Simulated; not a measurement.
# Ge (Fd-3m, 2 atoms in the cell): pressure against volume, fitted and tested on a withheld row

System: Ge (Fd-3m, 2 atoms in the cell), 2 Ge in the cell. From the study “Phonons of Ge (Fd-3m, 2 atoms in the cell) against volume”.

Method: DFT LDA, scalar-relativistic, plane waves, PAW; PAW set soft_1. Settings shared by all rows: cutoff 420 eV, Gaussian occupations. At volume ratio 1.04 and 1.06 the gap on the mesh is under 0.05 eV, where mesh and smearing no longer suit, so these members are left out. The PAW files were made for PBE; the program adapts parts of them to the functional of the run, but their partial waves stay those of PBE, an approximation that was not tested in this session. Only the zone centre was solved, so an instability at another wavevector cannot show here. The k mesh is shifted off Γ, so the gap on the mesh misses a band edge that lies there.

Each row is one cell with its response, relaxed at fixed volume as far as symmetry leaves anything free; energies are extrapolated to zero smearing, and E0 is that at rest; members with a gap under 0.05 eV are left out; shape and atoms are relaxed in each cell where symmetry leaves them free; all runs use 12×12×12 k points and Gaussian smearing of 0.015 eV.

The table, with one value held back:

```csv
volume (Å³/atom),pressure (GPa)
19.985,?
20.429,7.34
20.873,5.18
21.317,3.25
21.762,1.53
21.984,0.74
22.206,0.00
22.65,-1.36
```

Q: Fit the rows given and predict the pressure at volume = 19.985 Å³/atom.

**Law.** The bulk modulus is B = −dP/d ln V, and it changes with volume, so the pressure is fitted as a parabola in u = ln(V/21.762). In symbols, P = c0 + c1 u + c2 u², with pressure in GPa.

**Fit.** Least squares on 7 rows gives c0 = 1.5262, c1 = -79.7283 and c2 = 192.528.

```csv
volume (Å³/atom),u,computed,fit,computed − fit
20.429,-0.06321,7.34,7.335,0.005
20.873,-0.041709,5.18,5.187,-0.007
21.317,-0.02066,3.25,3.256,-0.006
21.762,0,1.53,1.526,0.004
21.984,0.01015,0.74,0.737,0.003
22.206,0.020197,0.00,-0.006,0.006
22.65,0.039995,-1.36,-1.355,-0.005
```

At V = 21.762, where u = 0, the slope gives B = −dP/d ln V = 79.7 GPa. The fit crosses zero pressure at u = 0.0201, V = 22.2 Å³/atom.

**Prediction.** At volume = 19.985 Å³/atom, u = -0.085183, so the law predicts 9.715 GPa. The computed value is 9.77 GPa, 0.055 above the prediction (0.6 % of it). The row lies beyond the fitted rows, so this is an extrapolation. The miss is 11 times the rms residual of the fit, 0.005.

Wall times in the study that this comes from, which may hold more runs than are used here (LDA, Ge, 2 atoms, cutoff 420 eV), all on 4 threads of Intel Xeon Platinum 8488C (Sapphire Rapids), shared host:

| run | k-mesh | runs | wall time |
| --- | --- | --- | --- |
| cell relaxation | 14×14×14 | 1 | 3.3 s |
| cell relaxation | 12×12×12 | 8 | 2.8 to 4.3 s each |
| DFPT phonons | 12×12×12 | 8 | 11 to 12 s each |

[Logs are printed without paths, hosts, clocks, repeated set-up lines and the standing remarks that a program may print on its own settings, such as how far it seeks lower states.]

[Hosts, paths, dates, database ids (printed as entryN), source tags and the programs' standing remarks are cut or masked in the printed files.]
